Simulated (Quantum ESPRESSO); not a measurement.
# PbSe (Clausthalite) under uniaxial strain along [110]

How do the gap, the valleys and the masses of PbSe (Clausthalite) change under stress along [110]? The cell was relaxed beforehand at this level; its volume lies 4.6 % over that of the starting entry.

Method: DFT PBE, scalar-relativistic, plane waves, GBRV ultrasoft pseudopotentials, in Quantum ESPRESSO 7.5.

## (1) Set-up

Symmetry: Fm-3m, No. 225, cubic system. Conventional cell: a = 6.213 Å, b = 6.213 Å, c = 6.213 Å, α = 90.00°, β = 90.00°, γ = 90.00°. Nearest to Pb lie 6 Se at 3.11 Å. Nearest to Se lie 6 Pb at 3.11 Å. Farther neighbours and most contacts between anions are not listed.

## (2) Ground state

The ground state of the cell from which the strained cells are made.

Input file scf.in:

```
 &control
    calculation='scf',
    prefix='x',
    outdir='./tmp',
    pseudo_dir='./pseudo',
    tprnfor=.true.,
    tstress=.true.,
 /
 &system
    ibrav=0,
    nat=2,
    ntyp=2,
    ecutwfc=40.0,
    ecutrho=240.0,
    occupations='smearing',
    smearing='gaussian',
    degauss=0.002,
 /
 &electrons
    conv_thr=1.0d-12,
    mixing_beta=0.7,
    electron_maxstep=100,
 /
ATOMIC_SPECIES
 Pb    207.2000  Pb.upf
 Se     78.9710  Se.upf
CELL_PARAMETERS angstrom
     0.000000000    3.106412419    3.106412419
     3.106412419    0.000000000    3.106412419
     3.106412419    3.106412419    0.000000000
ATOMIC_POSITIONS crystal
 Pb     0.000000000   0.000000000   0.000000000
 Se     0.500000000   0.500000000   0.500000000
K_POINTS automatic
 8 8 8 0 0 0
```

Command:

```sh
> OMP_NUM_THREADS=1 mpirun -n 4 pw.x -nk 4 -in scf.in > scf.out
```

The log of the run:

```text
Program PWSCF v.7.5

     This program is part of the open-source Quantum ESPRESSO suite
     for quantum simulation of materials; please cite
         "P. Giannozzi et al., J. Phys.:Condens. Matter 21 395502 (2009);
         "P. Giannozzi et al., J. Phys.:Condens. Matter 29 465901 (2017);
         "P. Giannozzi et al., J. Chem. Phys. 152 154105 (2020);
     in publications or presentations arising from this work. More details at

[...]
Computing stress (Cartesian axis) and pressure

     negative rho (up, down):  1.523E-02 0.000E+00
          total   stress  (Ry/bohr**3)                   (kbar)     P=       -0.04
[...]
0.00000000  -0.00000029   0.00000000            0.00       -0.04        0.00
  -0.00000000   0.00000000  -0.00000029           -0.00        0.00       -0.04

     Writing all to output data dir ./tmp/x.save/ :
     XML data file, charge density, pseudopotentials, collected wavefunctions

   JOB DONE.
[key lines of the parts left out:]
!    total energy              =    -207.84267189 Ry
the Fermi energy is     7.6801 ev
convergence has been achieved in  12 iterations
```

Run time: 6.6 s. Hardware: 4 MPI ranks of Arm Neoverse V2, shared host; peak memory 0.08 GiB; 26 s of CPU time.

This step gave:

```yaml
free_energy: -2827.8436 eV
energy_per_atom: -1413.9218 eV
volume_per_atom: 29.98 Å³
pressure: -0.004 GPa
gap_on_the_ground_state_mesh: 0.4333 eV
```

At this level the gap is 0.43 eV on the k-mesh of the self-consistent run, which can miss the band edges.

## (3) Cell, strain +0 %

The unstrained member of the series.

Changes to scf.in since step 2:

```diff
@@ -16,6 +16,6 @@
     smearing='gaussian',
-    degauss=0.002,
+    degauss=0.001,
  /
  &electrons
-    conv_thr=1.0d-12,
+    conv_thr=1.0d-10,
     mixing_beta=0.7,
```

The log of the run:

```text
[banner, memory and clock lines left out]
Program PWSCF v.7.5

     Message from routine setup:
     using ibrav=0 with symmetry is DISCOURAGED, use correct ibrav instead

     G-vector sticks info

     bravais-lattice index     =            0
     lattice parameter (alat)  =       8.3018  a.u.
     unit-cell volume          =     404.5796 (a.u.)^3
     number of atoms/cell      =            2
     number of atomic types    =            2
[...]
Total force =     0.000000     Total SCF correction =     0.000000

     Computing stress (Cartesian axis) and pressure

     negative rho (up, down):  1.523E-02 0.000E+00
          total   stress  (Ry/bohr**3)                   (kbar)     P=       -0.05
[...]
-0.00000000  -0.00000034  -0.00000000           -0.00       -0.05       -0.00
  -0.00000000  -0.00000000  -0.00000034           -0.00       -0.00       -0.05

     XML data file, charge density, pseudopotentials, collected wavefunctions
[key lines of the parts left out:]
!    total energy              =    -207.84267189 Ry
the Fermi energy is     7.6334 ev
convergence has been achieved in  10 iterations
```

Wall time 5.8 s (4 MPI ranks); peak memory 0.08 GiB; 23 s of CPU time.

The pressure is -0.01 GPa.

The run ends at a pressure of -0.01 GPa.

## (4) Band edges, strain +0 %

Central differences along 13 directions give the curvature at each extremum. Two step lengths are used, which the caption names.

Input file bands.in:

```
 &control
  verbosity = 'high'
    calculation='bands',
    prefix='x',
    outdir='./tmp',
    pseudo_dir='./pseudo',
 /
 &system
  nbnd = 18
    ibrav=0,
    nat=2,
    ntyp=2,
    ecutwfc=40.0,
    ecutrho=240.0,
    occupations='smearing',
    smearing='gaussian',
    degauss=0.001,
 /
 &electrons
  diago_full_acc = .true.
  diago_thr_init = 1.0d-9
    conv_thr=1.0d-10,
    mixing_beta=0.7,
    electron_maxstep=100,
 /
ATOMIC_SPECIES
 Pb    207.2000  Pb.upf
 Se     78.9710  Se.upf
CELL_PARAMETERS angstrom
     0.000000000    3.106412419    3.106412419
     3.106412419    0.000000000    3.106412419
     3.106412419    3.106412419    0.000000000
ATOMIC_POSITIONS crystal
 Pb     0.000000000   0.000000000   0.000000000
 Se     0.500000000   0.500000000   0.500000000
K_POINTS crystal
 106
   0.000000000  0.000000000 -0.500000000 1
   0.000000000  0.019776036 -0.480223964 1
   0.019776036  0.000000000 -0.480223964 1
   0.019776036  0.019776036 -0.500000000 1
   0.013983769  0.013983769 -0.472032462 1
  -0.013983769  0.013983769 -0.500000000 1
   0.013983769  0.027967538 -0.486016231 1
  -0.013983769  0.000000000 -0.486016231 1
      [... 98 more points cut here ...]
```

Command:

```sh
> OMP_NUM_THREADS=1 mpirun -n 4 pw.x -nk 4 -in bands.in > bands.out
```

The log of the run:

```text
[banner, memory and clock lines left out]
Program PWSCF v.7.5

     Atomic positions and unit cell read from directory:
     ./tmp/x.save/

     Message from routine setup:
     using ibrav=0 with symmetry is DISCOURAGED, use correct ibrav instead

     G-vector sticks info

     bravais-lattice index     =            0
     lattice parameter (alat)  =       8.3018  a.u.
     unit-cell volume          =     404.5796 (a.u.)^3
     number of atoms/cell      =            2
     number of atomic types    =            2
     number of electrons       =        20.00
[...]
-9.2709  -9.2706  -9.2542  -9.2286  -9.2285  -4.7467  -1.0390   6.1759
[...]
17.6569  17.7595

          k =-0.3536-0.3256 0.3536 (  1718 PWs)   bands (ev):

[...]
17.6569  17.7595

          k =-0.3536-0.3536 0.3815 (  1718 PWs)   bands (ev):

[...]
17.6569  17.7595

     [... levels at further points cut ...]
          k =-0.3213-0.3858 0.3213 (  1725 PWs)   bands (ev):

    -9.2720  -9.2700  -9.2540  -9.2294  -9.2283  -4.7405  -1.0258   6.0616
     6.1580   7.3025   8.0940   9.3966   9.5144  15.8457  15.9125  17.4349
    17.7377  17.7491

     XML data file, pseudopotentials, collected wavefunctions
```

Wall time 16 s (4 MPI ranks); peak memory 0.08 GiB.

Principal masses from central differences at 0.008 and 0.03 1/Å; none where several bands meet, where no mass tensor could be fitted or where the gap at the point is too small for a parabola; 0.04 and 0.08 1/Å away from Γ, extrapolated to zero step, since the plane-wave count jumps with k. Band extrema:

```
      band  point  k1  k2   k3  valleys in the zone  degeneracy  E - E_VBM (eV)  direct gap there (eV)  m1 (m_e)  m2 (m_e)  m3 (m_e)  DOS mass of one valley (m_e)  conductivity mass (m_e)  non-parabolicity (1/eV)
conduction      L   0   0  0.5                    4           1          0.4333                 0.4333     0.124     0.124     0.156                         0.134                    0.133                        -
   valence      L   0   0  0.5                    4           1               0                 0.4333     0.115     0.115     0.192                         0.136                    0.133                      1.3
```

The gap is 0.433 eV. Spin–orbit coupling, left out, would remix the top valence bands.

## (5) Cell, strain -0.5 %

The strain along the axis is imposed. The two axes across it are adjusted in a few runs until their stresses vanish, with the ions relaxed where symmetry leaves them free; the last run is shown.

The cell differs from the one that the last finished run ended in (c 4.393 → 4.371 Å, γ 60.0 → 60.2°; other edges change by under 0.2 %).

Changes to scf.in since step 3:

```diff
@@ -27,5 +27,5 @@
 CELL_PARAMETERS angstrom
-     0.000000000    3.106412419    3.106412419
-     3.106412419    0.000000000    3.106412419
-     3.106412419    3.106412419    0.000000000
+    -0.011938852    3.102819209    3.106864410
+     3.102819209   -0.011938852    3.106864410
+     3.090880357    3.090880357    0.000000000
 ATOMIC_POSITIONS crystal
```

Command:

```sh
> OMP_NUM_THREADS=1 mpirun -n 4 pw.x -nk 4 -in scf.in > scf.out
```

The log of the run:

```text
[banner, memory and clock lines left out]
Program PWSCF v.7.5

     Message from routine setup:
     using ibrav=0 with symmetry is DISCOURAGED, use correct ibrav instead

     G-vector sticks info

     bravais-lattice index     =            0
     lattice parameter (alat)  =       8.2976  a.u.
     unit-cell volume          =     403.6969 (a.u.)^3
     number of atoms/cell      =            2
     number of atomic types    =            2
[...]
Total force =     0.000000     Total SCF correction =     0.000000

     Computing stress (Cartesian axis) and pressure

     negative rho (up, down):  1.522E-02 0.000E+00
          total   stress  (Ry/bohr**3)                   (kbar)     P=        0.97
[...]
0.00000907   0.00000973   0.00000000            1.33        1.43        0.00
  -0.00000000   0.00000000   0.00000039           -0.00        0.00        0.06

     XML data file, charge density, pseudopotentials, collected wavefunctions
[key lines of the parts left out:]
!    total energy              =    -207.84265272 Ry
the Fermi energy is     7.6634 ev
convergence has been achieved in  10 iterations
```

The job ended after 13 s (4 MPI ranks; peak memory 0.17 GiB).

With a free strain of +0.27 % and +0.01 %, built into this cell, the stress on the free axes is gone.

## (6) Band edges, strain -0.5 %

Input file bands.in:

```
 &control
  verbosity = 'high'
    calculation='bands',
    prefix='x',
    outdir='./tmp',
    pseudo_dir='./pseudo',
 /
 &system
  nbnd = 18
    ibrav=0,
    nat=2,
    ntyp=2,
    ecutwfc=40.0,
    ecutrho=240.0,
    occupations='smearing',
    smearing='gaussian',
    degauss=0.001,
 /
 &electrons
  diago_full_acc = .true.
  diago_thr_init = 1.0d-9
    conv_thr=1.0d-10,
    mixing_beta=0.7,
    electron_maxstep=100,
 /
ATOMIC_SPECIES
 Pb    207.2000  Pb.upf
 Se     78.9710  Se.upf
CELL_PARAMETERS angstrom
    -0.011938852    3.102819209    3.106864410
     3.102819209   -0.011938852    3.106864410
     3.090880357    3.090880357    0.000000000
ATOMIC_POSITIONS crystal
 Pb     0.000000000   0.000000000   0.000000000
 Se     0.500000000   0.500000000   0.500000000
K_POINTS crystal
 212
   0.000000000  0.500000000  0.000000000 1
  -0.000076005  0.519753161  0.019677155 1
   0.019753161  0.499923995  0.019677155 1
   0.019778913  0.519778913  0.000000000 1
   0.013913850  0.513913850  0.027827700 1
  -0.014021338  0.514021338  0.000000000 1
   0.013932060  0.527953397  0.013913850 1
  -0.014039547  0.499981790  0.013913850 1
      [... 204 more points cut here ...]
```

Command:

```sh
> OMP_NUM_THREADS=1 mpirun -n 4 pw.x -nk 4 -in bands.in > bands.out
```

The log of the run:

```text
[banner, memory and clock lines left out]
Program PWSCF v.7.5

     Atomic positions and unit cell read from directory:
     ./tmp/x.save/

     Message from routine setup:
     using ibrav=0 with symmetry is DISCOURAGED, use correct ibrav instead

     G-vector sticks info

     bravais-lattice index     =            0
     lattice parameter (alat)  =       8.2976  a.u.
     unit-cell volume          =     403.6969 (a.u.)^3
     number of atoms/cell      =            2
     number of atomic types    =            2
     number of electrons       =        20.00
[...]
-9.2430  -9.2412  -9.2244  -9.1997  -9.1986  -4.7308  -1.0292   6.2133
[...]
17.6905  17.8053

          k = 0.3524-0.3245 0.3533 (  1713 PWs)   bands (ev):

[...]
17.6905  17.8053

          k = 0.3524-0.3524 0.3813 (  1712 PWs)   bands (ev):

[...]
17.7178  17.7732

     [... levels at further points cut ...]
          k = 0.3874 0.3229-0.3856 (  1724 PWs)   bands (ev):

    -9.2430  -9.2403  -9.2252  -9.1998  -9.1988  -4.7166  -0.9933   6.0716
     6.1759   7.3197   8.1044   9.4099   9.5230  15.8776  15.9442  17.4584
    17.7423  17.8811

     XML data file, pseudopotentials, collected wavefunctions
```

It took 32 s on 4 MPI ranks; peak memory 0.17 GiB; 2.1 min of CPU time.

Principal masses from central differences at 0.008 and 0.03 1/Å; none where several bands meet, where no mass tensor could be fitted or where the gap at the point is too small for a parabola; 0.04 and 0.08 1/Å away from Γ, extrapolated to zero step, since the plane-wave count jumps with k. Band extrema:

```
      band  point  k1   k2   k3  valleys in the zone  degeneracy  E - E_VBM (eV)  direct gap there (eV)  m1 (m_e)  m2 (m_e)  m3 (m_e)  DOS mass of one valley (m_e)  conductivity mass (m_e)  non-parabolicity (1/eV)
conduction      L   0  0.5    0                    2           1          0.4282                 0.4282     0.121     0.127     0.153                         0.133                    0.132                        -
conduction      L   0    0  0.5                    2           1           0.394                 0.4247     0.122     0.126     0.156                         0.134                    0.133                        -
   valence      L   0  0.5    0                    2           1               0                 0.4282     0.113     0.115     0.186                         0.134                    0.131                      1.3
   valence      L   0    0  0.5                    2           1         -0.0307                 0.4247     0.114     0.114     0.193                         0.136                    0.132                      1.3
```

The gap is 0.394 eV, -39 meV against the first member of the series.

## (7) Cell, strain +0.5 %

The cell differs from the one that the last finished run ended in (c 4.371 → 4.415 Å, α 60.1 → 59.9°, β 60.1 → 59.9°, γ 60.2 → 59.8°; other edges change by under 0.2 %).

Changes to scf.in since step 5:

```diff
@@ -27,5 +27,5 @@
 CELL_PARAMETERS angstrom
-    -0.011938852    3.102819209    3.106864410
-     3.102819209   -0.011938852    3.106864410
-     3.090880357    3.090880357    0.000000000
+     0.011938852    3.110005629    3.105960428
+     3.110005629    0.011938852    3.105960428
+     3.121944481    3.121944481    0.000000000
 ATOMIC_POSITIONS crystal
```

Command:

```sh
> OMP_NUM_THREADS=1 mpirun -n 4 pw.x -nk 4 -in scf.in > scf.out
```

The log of the run:

```text
[banner, memory and clock lines left out]
Program PWSCF v.7.5

     Message from routine setup:
     using ibrav=0 with symmetry is DISCOURAGED, use correct ibrav instead

     G-vector sticks info

     bravais-lattice index     =            0
     lattice parameter (alat)  =       8.3060  a.u.
     unit-cell volume          =     405.4511 (a.u.)^3
     number of atoms/cell      =            2
     number of atomic types    =            2
[...]
Total force =     0.000000     Total SCF correction =     0.000000

     Computing stress (Cartesian axis) and pressure

     negative rho (up, down):  1.524E-02 0.000E+00
          total   stress  (Ry/bohr**3)                   (kbar)     P=       -1.06
[...]
-0.00000905  -0.00001020   0.00000000           -1.33       -1.50        0.00
   0.00000000   0.00000000  -0.00000119            0.00        0.00       -0.18

     XML data file, charge density, pseudopotentials, collected wavefunctions
[key lines of the parts left out:]
!    total energy              =    -207.84265521 Ry
the Fermi energy is     7.6040 ev
convergence has been achieved in  10 iterations
```

Run time: 13 s. Hardware: 4 MPI ranks; peak memory 0.17 GiB.

With a free strain of -0.27 % and -0.01 %, built into this cell, the stress on the free axes is gone.

## (8) Band edges, strain +0.5 %

Input file bands.in:

```
 &control
  verbosity = 'high'
    calculation='bands',
    prefix='x',
    outdir='./tmp',
    pseudo_dir='./pseudo',
 /
 &system
  nbnd = 18
    ibrav=0,
    nat=2,
    ntyp=2,
    ecutwfc=40.0,
    ecutrho=240.0,
    occupations='smearing',
    smearing='gaussian',
    degauss=0.001,
 /
 &electrons
  diago_full_acc = .true.
  diago_thr_init = 1.0d-9
    conv_thr=1.0d-10,
    mixing_beta=0.7,
    electron_maxstep=100,
 /
ATOMIC_SPECIES
 Pb    207.2000  Pb.upf
 Se     78.9710  Se.upf
CELL_PARAMETERS angstrom
     0.011938852    3.110005629    3.105960428
     3.110005629    0.011938852    3.105960428
     3.121944481    3.121944481    0.000000000
ATOMIC_POSITIONS crystal
 Pb     0.000000000   0.000000000   0.000000000
 Se     0.500000000   0.500000000   0.500000000
K_POINTS crystal
 212
   0.000000000  0.500000000  0.000000000 1
   0.000076005  0.519798911  0.019874916 1
   0.019798911  0.500076005  0.019874916 1
   0.019773158  0.519773158  0.000000000 1
   0.014053688  0.514053688  0.028107376 1
  -0.013946200  0.513946200  0.000000000 1
   0.014035478  0.527981678  0.014053688 1
  -0.013927991  0.500018210  0.014053688 1
      [... 204 more points cut here ...]
```

Command:

```sh
> OMP_NUM_THREADS=1 mpirun -n 4 pw.x -nk 4 -in bands.in > bands.out
```

The log of the run:

```text
[banner, memory and clock lines left out]
Program PWSCF v.7.5

     Atomic positions and unit cell read from directory:
     ./tmp/x.save/

     Message from routine setup:
     using ibrav=0 with symmetry is DISCOURAGED, use correct ibrav instead

     G-vector sticks info

     bravais-lattice index     =            0
     lattice parameter (alat)  =       8.3060  a.u.
     unit-cell volume          =     405.4511 (a.u.)^3
     number of atoms/cell      =            2
     number of atomic types    =            2
     number of electrons       =        20.00
[...]
-9.3002  -9.2982  -9.2838  -9.2583  -9.2572  -4.7622  -1.0486   6.1362
[...]
17.6514  17.7581

          k = 0.3547-0.3267 0.3538 (  1728 PWs)   bands (ev):

[...]
17.6514  17.7581

          k = 0.3547-0.3547 0.3818 (  1728 PWs)   bands (ev):

[...]
17.5975  17.7918

     [... levels at further points cut ...]
          k = 0.3843 0.3197-0.3861 (  1726 PWs)   bands (ev):

    -9.3009  -9.2992  -9.2825  -9.2589  -9.2574  -4.7637  -1.0578   6.0516
     6.1413   7.2855   8.0833   9.3837   9.5069  15.8137  15.8806  17.3956
    17.6254  17.7446

     XML data file, pseudopotentials, collected wavefunctions
```

The job ended after 32 s (4 MPI ranks; peak memory 0.17 GiB; 2.1 min of CPU time).

Principal masses from central differences at 0.008 and 0.03 1/Å; none where several bands meet, where no mass tensor could be fitted or where the gap at the point is too small for a parabola; 0.04 and 0.08 1/Å away from Γ, extrapolated to zero step, since the plane-wave count jumps with k. Band extrema:

```
      band  point  k1   k2   k3  valleys in the zone  degeneracy  E - E_VBM (eV)  direct gap there (eV)  m1 (m_e)  m2 (m_e)  m3 (m_e)  DOS mass of one valley (m_e)  conductivity mass (m_e)  non-parabolicity (1/eV)
conduction      L   0  0.5    0                    2           1          0.4071                 0.4369     0.122     0.127      0.16                         0.135                    0.134                        -
conduction      L   0    0  0.5                    2           1          0.4414                 0.4414     0.122     0.127     0.156                         0.134                    0.133                        -
   valence      L   0  0.5    0                    2           1         -0.0298                 0.4369     0.114     0.117     0.198                         0.138                    0.134                      1.3
   valence      L   0    0  0.5                    2           1               0                 0.4414     0.115     0.116     0.191                         0.137                    0.133                      1.3
```

The gap is 0.407 eV, -26 meV against the first member of the series.

[end of part 1 of 3]

[Launcher and loader lines and one remark on files are left out of these logs.]

[Logs are printed without paths, hosts, clocks, repeated set-up lines and the standing remarks that a program may print on its own settings, such as how far it seeks lower states.]

[Hosts, paths, dates, database ids (printed as entryN), source tags and the programs' standing remarks are cut or masked in the printed files.]
